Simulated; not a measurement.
## Cost against accuracy in the optics of BAs

Aim: to see which settings the spectrum of BAs depends on, and what each costs.

Calculated with an electronic-structure code; DFT, PBE, plane-wave PAW, default files, scalar-relativistic, independent-particle optical response without local fields.

**1. Set-up**

It takes space group F-43m (No. 216, cubic). The conventional cell has a = 4.777 Å, b = 4.777 Å, c = 4.777 Å, α = 90.00°, β = 90.00°, γ = 90.00°. Nearest to As lie 4 B at 2.07 Å. Nearest to B lie 4 As at 2.07 Å. Farther neighbours are not listed.

**2. Spectrum**

With the density converged, the vertical transitions are summed over the zone.

input.yaml

```yaml
crystal:
  lattice:
    - [0.0, 2.3885, 2.3885]
    - [2.3885, 0.0, 2.3885]
    - [2.3885, 2.3885, 0.0]
  atoms:
    - { symbol: As, position: [0.75, 0.75, 0.75] }
    - { symbol: B, position: [0.0, 0.0, 0.0] }
kpoints:
  mp_grid: { grid: [9, 9, 9] }
scf:
  occupations: { method: fixed }
hamiltonian:
  xc: pbe
  pseudopotentials: { kind: paw }
output:
  optics:
    e_range: [0, 14]
    de: 0.05
    sigma: 0.1
    nscf_kmesh: { grid: [8, 8, 8] }
    bands: { spectra_wanted_up_to: 14 }
```

Run with:

```sh
$ dft run input.yaml --threads 4 --pin off --max-ram 8192MiB --backend cpu --events-out ev --progress --plain --runs-dir out
```

Numbers of over 12 decimals in the logs are rounded to 6 here.

What it wrote:

```text
[...]
Crystal: 2 atoms, lattice volume = 27.252 Å³
Basis set: ecut = 420 eV, 531 PW (Γ)
Bands: 13, of which v1, the nominal top of the filled ones, is band 9 counted from 1 (8 counted from 0)
[...]
Space group: F-43m (ITA 216), of the structure as read, at distance tolerance 3.0e-5 Å
k-points: 35 of 729 (time reversal used)
[...]
preconditioner: auto → none  [insulator: Δε(μ)=1.236 eV  Ē_g=12.414 eV  n_scr=8 (ndim 8)  ℏωp=20.1 eV  f_vac=0.001  ε∞_Penn≈3.6]
[...]
SCF 1 converged in 7 iterations: F = -5012.099658 eV  dr2 = 3.73e-12
[...]
SCF converged after 7 iterations
Free energy (F): -5012.099658 eV
[...]
Fermi energy:    11.126074 eV
[...]
(head of the table of spectra)
# eps_inf(xx yy zz) = 10.099630 10.099630 10.099630
# eps_inf_bands = all
# eps_inf_summed_bands(xx yy zz) = 10.050832 10.050832 10.050832
# eps_inf_completed(xx yy zz) = 10.099630 10.099630 10.099630
# k_sum = mesh_cells
# eps2_relative_error = 0.0045
# eps_inf_relative_error = 0.0039
# f_sum_n_eff(xx yy zz) = 8.131676 8.131676 8.131676 of n_electrons = 18.000000
# f_sum_n_eff_momentum_only(xx yy zz) = 8.124530 8.124530 8.124530
# n_bands = 20
# n_bands_set_by = photon_energy
# valid_up_to_ev = 18.660164
# evaluated_top_ev = 62.000000
# all_electron_strengths = true
# band_completion = completed
# lanczos_steps = 5
# wanted_up_to_ev = 14.000000
# change_inside_cells = 0.0001 (estimated)
```

It took 2.2 s on 4 threads of Intel Xeon Platinum 8488C (Sapphire Rapids), shared host; peak memory 0.5 GiB; 7 s of CPU time.

Numbers from this step:

```
electronic dielectric constant ε∞, mean over x, y and z (by symmetry where fewer were run)                                                          : 10.10
absorption onset, first axis (α over 10⁴ cm⁻¹, or the direct gap if that lies higher)                                                               : 3.281 eV
main peak of Im epsilon, first axis                                                                                                                 : 5.589 eV
photocurrent from vertical transitions in a film 500 nm thick on a perfect mirror (two passes), AM1.5G, no front reflection, all carriers collected : 0.8642 mA/cm²
least direct gap on the mesh                                                                                                                        : 3.281 eV
bands summed                                                                                                                                        : 20
spectra valid up to                                                                                                                                 : 18.66 eV
program's estimate of the k-sum error in Im epsilon                                                                                                 : 0.45 %
electrons in the f-sum                                                                                                                              : 8.132
```

The Im ε, any direction has structure finer than the step of the table below, so its rows give means over 0.5 eV, whole bins alone (the curve runs from 0 to 14 eV). Peaks (eV: height): 5.60: 48.4.

Table of Im ε, any direction by photon energy; means over each step:

```
photon energy (eV)  Im ε, any direction
               2.5                    0
               3.0               0.0619
               3.5                 3.72
               4.0                 8.68
               4.5                 14.6
               5.0                 18.0
               5.5                 34.8
               6.0                 20.7
               6.5                 14.8
               7.0                 11.5
               7.5                 8.55
               8.0                 5.98
               8.5                 4.47
               9.0                 3.45
               9.5                 2.74
              10.0                 2.22
              10.5                 1.75
              11.0                 1.86
              11.5                 1.59
              12.0                 1.33
              12.5                 1.24
              13.0                 1.16
              13.5                 1.01
```

**3. Scissors of 0.4 eV**

A scissors shift moves all empty bands up rigidly, as a cheap stand-in for the quasiparticle correction.

Changes to input.yaml since step 2:

```diff
@@ -20,2 +20,3 @@
     sigma: 0.1
+    scissors: 0.4
     nscf_kmesh: { grid: [8, 8, 8] }
```

What it wrote:

```text
[...]
Crystal: 2 atoms, lattice volume = 27.252 Å³
Basis set: ecut = 420 eV, 531 PW (Γ)
Bands: 13, of which v1, the nominal top of the filled ones, is band 9 counted from 1 (8 counted from 0)
[...]
k-points: 35 of 729 (time reversal used)
[...]
SCF 1 converged in 7 iterations: F = -5012.099658 eV  dr2 = 3.73e-12
[...]
SCF converged after 7 iterations
Free energy (F): -5012.099658 eV
[...]
Fermi energy:    11.126074 eV
[...]
(head of the table of spectra)
# eps_inf(xx yy zz) = 9.497379 9.497379 9.497379
# eps_inf_bands = all
# eps_inf_summed_bands(xx yy zz) = 9.448859 9.448859 9.448859
# eps_inf_completed(xx yy zz) = 9.497379 9.497379 9.497379
# k_sum = mesh_cells
# eps2_relative_error = 0.0045
# eps_inf_relative_error = 0.0039
# f_sum_n_eff(xx yy zz) = 8.131676 8.131676 8.131676 of n_electrons = 18.000000
# f_sum_n_eff_momentum_only(xx yy zz) = 8.124530 8.124530 8.124530
# n_bands = 20
# n_bands_set_by = photon_energy
# valid_up_to_ev = 19.060164
# evaluated_top_ev = 62.400000
# all_electron_strengths = true
# band_completion = completed
# lanczos_steps = 5
# wanted_up_to_ev = 14.000000
# change_inside_cells = 0.0001 (estimated)
```

The job ended after 2.2 s (4 threads; peak memory 0.51 GiB).

Numbers from this step:

```
electronic dielectric constant ε∞, mean over x, y and z (by symmetry where fewer were run)                                                          : 9.497
absorption onset, first axis (α over 10⁴ cm⁻¹, or the direct gap if that lies higher)                                                               : 3.681 eV
main peak of Im epsilon, first axis                                                                                                                 : 5.989 eV
photocurrent from vertical transitions in a film 500 nm thick on a perfect mirror (two passes), AM1.5G, no front reflection, all carriers collected : 0.2015 mA/cm²
least direct gap on the mesh                                                                                                                        : 3.681 eV
spectra valid up to                                                                                                                                 : 19.06 eV
```

The Im ε has structure finer than the step of the table below, so its rows give means over 0.5 eV, whole bins alone (the curve runs from 0 to 14 eV). Peaks (eV: height): base run 5.60: 48.4; scissors of 0.4 eV 6.00: 48.4.

The runs together. Im ε against photon energy; means over each step:

```
photon energy (eV)  base run  scissors of 0.4 eV
               2.5         0                   0
               3.0    0.0619                   0
               3.5      3.72               0.340
               4.0      8.68                4.76
               4.5      14.6                9.74
               5.0      18.0                15.5
               5.5      34.8                19.0
               6.0      20.7                36.0
               6.5      14.8                18.1
               7.0      11.5                14.4
               7.5      8.55                10.9
               8.0      5.98                7.89
               8.5      4.47                5.63
               9.0      3.45                4.23
               9.5      2.74                3.28
              10.0      2.22                2.62
              10.5      1.75                2.12
              11.0      1.86                1.71
              11.5      1.59                1.86
              12.0      1.33                1.52
              12.5      1.24                1.30
              13.0      1.16                1.23
              13.5      1.01                1.14
```

ε∞ goes from 10.1 to 9.50, the least direct gap goes from 3.28 to 3.68 eV, the onset goes from 3.28 to 3.68 eV and the main peak goes from 5.59 to 5.99 eV, at about the same cost.

**4. Scissors of 0.8 eV**

The gap is opened by hand; the transitions move up and the static response falls.

Changes to input.yaml since step 3:

```diff
@@ -20,3 +20,3 @@
     sigma: 0.1
-    scissors: 0.4
+    scissors: 0.8
     nscf_kmesh: { grid: [8, 8, 8] }
```

What it wrote:

```text
[...]
Crystal: 2 atoms, lattice volume = 27.252 Å³
Basis set: ecut = 420 eV, 531 PW (Γ)
Bands: 13, of which v1, the nominal top of the filled ones, is band 9 counted from 1 (8 counted from 0)
[...]
k-points: 35 of 729 (time reversal used)
[...]
SCF 1 converged in 7 iterations: F = -5012.099658 eV  dr2 = 3.73e-12
[...]
SCF converged after 7 iterations
Free energy (F): -5012.099658 eV
[...]
Fermi energy:    11.126074 eV
[...]
(head of the table of spectra)
# eps_inf(xx yy zz) = 8.974363 8.974363 8.974363
# eps_inf_bands = all
# eps_inf_summed_bands(xx yy zz) = 8.922285 8.922285 8.922285
# eps_inf_completed(xx yy zz) = 8.974363 8.974363 8.974363
# k_sum = mesh_cells
# eps2_relative_error = 0.0045
# eps_inf_relative_error = 0.0038
# f_sum_n_eff(xx yy zz) = 8.036780 8.036780 8.036780 of n_electrons = 18.000000
# f_sum_n_eff_momentum_only(xx yy zz) = 8.076109 8.076109 8.076109
# n_bands = 19
# n_bands_set_by = photon_energy
# valid_up_to_ev = 14.930167
# evaluated_top_ev = 60.800000
# all_electron_strengths = true
# band_completion = completed
# lanczos_steps = 6
# wanted_up_to_ev = 14.000000
# change_inside_cells = 0.0001 (estimated)
```

Wall time 2.2 s (4 threads); peak memory 0.48 GiB.

Read-outs, printed or worked out from the files:

| Quantity | Value |
| --- | --- |
| electronic dielectric constant ε∞, mean over x, y and z (by symmetry where fewer were run) | 8.974 |
| absorption onset, first axis (α over 10⁴ cm⁻¹, or the direct gap if that lies higher) | 4.081 eV |
| main peak of Im epsilon, first axis | 6.389 eV |
| least direct gap on the mesh | 4.081 eV |
| bands summed | 19 |
| spectra valid up to | 14.93 eV |
| electrons in the f-sum | 8.037 |

The Im ε has structure finer than the step of the table below, so its rows give means over 0.5 eV, whole bins alone (the curve runs from 0 to 14 eV). Peaks (eV: height): base run 5.60: 48.4; scissors of 0.8 eV 6.40: 48.4.

The runs together. Table of Im ε by photon energy; means over each step:

```
photon energy (eV)  base run  scissors of 0.8 eV
               2.5         0                   0
               3.0    0.0619                   0
               3.5      3.72                   0
               4.0      8.68               0.904
               4.5      14.6                5.72
               5.0      18.0                10.9
               5.5      34.8                16.3
               6.0      20.7                21.1
               6.5      14.8                35.0
               7.0      11.5                16.5
               7.5      8.55                13.9
               8.0      5.98                10.4
               8.5      4.47                7.30
               9.0      3.45                5.31
               9.5      2.74                4.02
              10.0      2.22                3.13
              10.5      1.75                2.52
              11.0      1.86                2.02
              11.5      1.59                1.72
              12.0      1.33                1.82
              12.5      1.24                1.46
              13.0      1.16                1.28
              13.5      1.01                1.22
```

ε∞ goes from 10.1 to 8.97, the least direct gap goes from 3.28 to 4.08 eV, the onset goes from 3.28 to 4.08 eV and the main peak goes from 5.59 to 6.39 eV, at about the same cost.

**5. Scissors of 1.2 eV**

Changes to input.yaml since step 4:

```diff
@@ -20,3 +20,3 @@
     sigma: 0.1
-    scissors: 0.8
+    scissors: 1.2
     nscf_kmesh: { grid: [8, 8, 8] }
```

What it wrote:

```text
[...]
Crystal: 2 atoms, lattice volume = 27.252 Å³
Basis set: ecut = 420 eV, 531 PW (Γ)
Bands: 13, of which v1, the nominal top of the filled ones, is band 9 counted from 1 (8 counted from 0)
[...]
k-points: 35 of 729 (time reversal used)
[...]
SCF 1 converged in 7 iterations: F = -5012.099658 eV  dr2 = 3.73e-12
[...]
SCF converged after 7 iterations
Free energy (F): -5012.099658 eV
[...]
Fermi energy:    11.126074 eV
[...]
(head of the table of spectra)
# eps_inf(xx yy zz) = 8.515034 8.515034 8.515034
# eps_inf_bands = all
# eps_inf_summed_bands(xx yy zz) = 8.463249 8.463249 8.463249
# eps_inf_completed(xx yy zz) = 8.515034 8.515034 8.515034
# k_sum = mesh_cells
# eps2_relative_error = 0.0045
# eps_inf_relative_error = 0.0041
# f_sum_n_eff(xx yy zz) = 8.036780 8.036780 8.036780 of n_electrons = 18.000000
# f_sum_n_eff_momentum_only(xx yy zz) = 8.076109 8.076109 8.076109
# n_bands = 19
# n_bands_set_by = photon_energy
# valid_up_to_ev = 15.330167
# evaluated_top_ev = 61.200000
# all_electron_strengths = true
# band_completion = completed
# lanczos_steps = 5
# wanted_up_to_ev = 14.000000
# change_inside_cells = 0.0001 (estimated)
```

Elapsed: 2.2 s, on 4 threads; peak memory 0.48 GiB; 7.2 s of CPU time.

Numbers from this step:

- electronic dielectric constant ε∞, mean over x, y and z (by symmetry where fewer were run): 8.515
- absorption onset, first axis (α over 10⁴ cm⁻¹, or the direct gap if that lies higher): 4.481 eV
- main peak of Im epsilon, first axis: 6.789 eV
- least direct gap on the mesh: 4.481 eV
- spectra valid up to: 15.33 eV

The Im ε has structure finer than the step of the table below, so its rows give means over 0.5 eV, whole bins alone (the curve runs from 0 to 14 eV). Peaks (eV: height): base run 5.60: 48.4; scissors of 1.2 eV 6.80: 48.4.

The runs together. The Im ε by photon energy; means over each step:

```
photon energy (eV)  base run  scissors of 1.2 eV
               2.5         0                   0
               3.0    0.0619                   0
               3.5      3.72                   0
               4.0      8.68                   0
               4.5      14.6                1.68
               5.0      18.0                6.67
               5.5      34.8                12.2
               6.0      20.7                16.8
               6.5      14.8                25.5
               7.0      11.5                31.0
               7.5      8.55                15.5
               8.0      5.98                13.2
               8.5      4.47                9.82
               9.0      3.45                6.79
               9.5      2.74                5.00
              10.0      2.22                3.81
              10.5      1.75                2.99
              11.0      1.86                2.42
              11.5      1.59                1.92
              12.0      1.33                1.76
              12.5      1.24                1.75
              13.0      1.16                1.41
              13.5      1.01                1.27
```

ε∞ goes from 10.1 to 8.52, the least direct gap goes from 3.28 to 4.48 eV, the onset goes from 3.28 to 4.48 eV and the main peak goes from 5.59 to 6.79 eV, at about the same cost.

**6. Scissors of 1.6 eV**

Changes to input.yaml since step 5:

```diff
@@ -20,3 +20,3 @@
     sigma: 0.1
-    scissors: 1.2
+    scissors: 1.6
     nscf_kmesh: { grid: [8, 8, 8] }
```

What it wrote:

```text
[...]
Crystal: 2 atoms, lattice volume = 27.252 Å³
Basis set: ecut = 420 eV, 531 PW (Γ)
Bands: 13, of which v1, the nominal top of the filled ones, is band 9 counted from 1 (8 counted from 0)
[...]
k-points: 35 of 729 (time reversal used)
[...]
SCF 1 converged in 7 iterations: F = -5012.099658 eV  dr2 = 3.73e-12
[...]
SCF converged after 7 iterations
Free energy (F): -5012.099658 eV
[...]
Fermi energy:    11.126074 eV
[...]
(head of the table of spectra)
# eps_inf(xx yy zz) = 8.108162 8.108162 8.108162
# eps_inf_bands = all
# eps_inf_summed_bands(xx yy zz) = 8.056693 8.056693 8.056693
# eps_inf_completed(xx yy zz) = 8.108162 8.108162 8.108162
# k_sum = mesh_cells
# eps2_relative_error = 0.0045
# eps_inf_relative_error = 0.0041
# f_sum_n_eff(xx yy zz) = 8.036780 8.036780 8.036780 of n_electrons = 18.000000
# f_sum_n_eff_momentum_only(xx yy zz) = 8.076109 8.076109 8.076109
# n_bands = 19
# n_bands_set_by = photon_energy
# valid_up_to_ev = 15.730167
# evaluated_top_ev = 61.600000
# all_electron_strengths = true
# band_completion = completed
# lanczos_steps = 5
# wanted_up_to_ev = 14.000000
# change_inside_cells = 0.0001 (estimated)
```

The job ended after 2.2 s (4 threads; peak memory 0.5 GiB).

Numbers from this step:

- electronic dielectric constant ε∞, mean over x, y and z (by symmetry where fewer were run): 8.108
- absorption onset, first axis (α over 10⁴ cm⁻¹, or the direct gap if that lies higher): 4.881 eV
- main peak of Im epsilon, first axis: 7.189 eV
- least direct gap on the mesh: 4.881 eV
- spectra valid up to: 15.73 eV

The Im ε has structure finer than the step of the table below, so its rows give means over 0.5 eV, whole bins alone (the curve runs from 0 to 14 eV). Peaks (eV: height): base run 5.60: 48.4; scissors of 1.6 eV 7.20: 48.4.

The runs together. Im ε against photon energy; means over each step:

```
photon energy (eV)  base run  scissors of 1.6 eV
               2.5         0                   0
               3.0    0.0619                   0
               3.5      3.72                   0
               4.0      8.68                   0
               4.5      14.6             0.00346
               5.0      18.0                2.64
               5.5      34.8                7.66
               6.0      20.7                13.4
               6.5      14.8                17.3
               7.0      11.5                31.1
               7.5      8.55                25.1
               8.0      5.98                15.1
               8.5      4.47                12.3
               9.0      3.45                9.22
               9.5      2.74                6.36
              10.0      2.22                4.73
              10.5      1.75                3.62
              11.0      1.86                2.86
              11.5      1.59                2.32
              12.0      1.33                1.83
              12.5      1.24                1.81
              13.0      1.16                1.67
              13.5      1.01                1.37
```

ε∞ goes from 10.1 to 8.11, the least direct gap goes from 3.28 to 4.88 eV, the onset goes from 3.28 to 4.88 eV and the main peak goes from 5.59 to 7.19 eV, at about the same cost.

(Part 1 of 2 ends here.)

[Logs are printed without paths, hosts, clocks, repeated set-up lines and the standing remarks that a program may print on its own settings, such as how far it seeks lower states.]

[Hosts, paths, dates, database ids (printed as entryN), source tags and the programs' standing remarks are cut or masked in the printed files.]
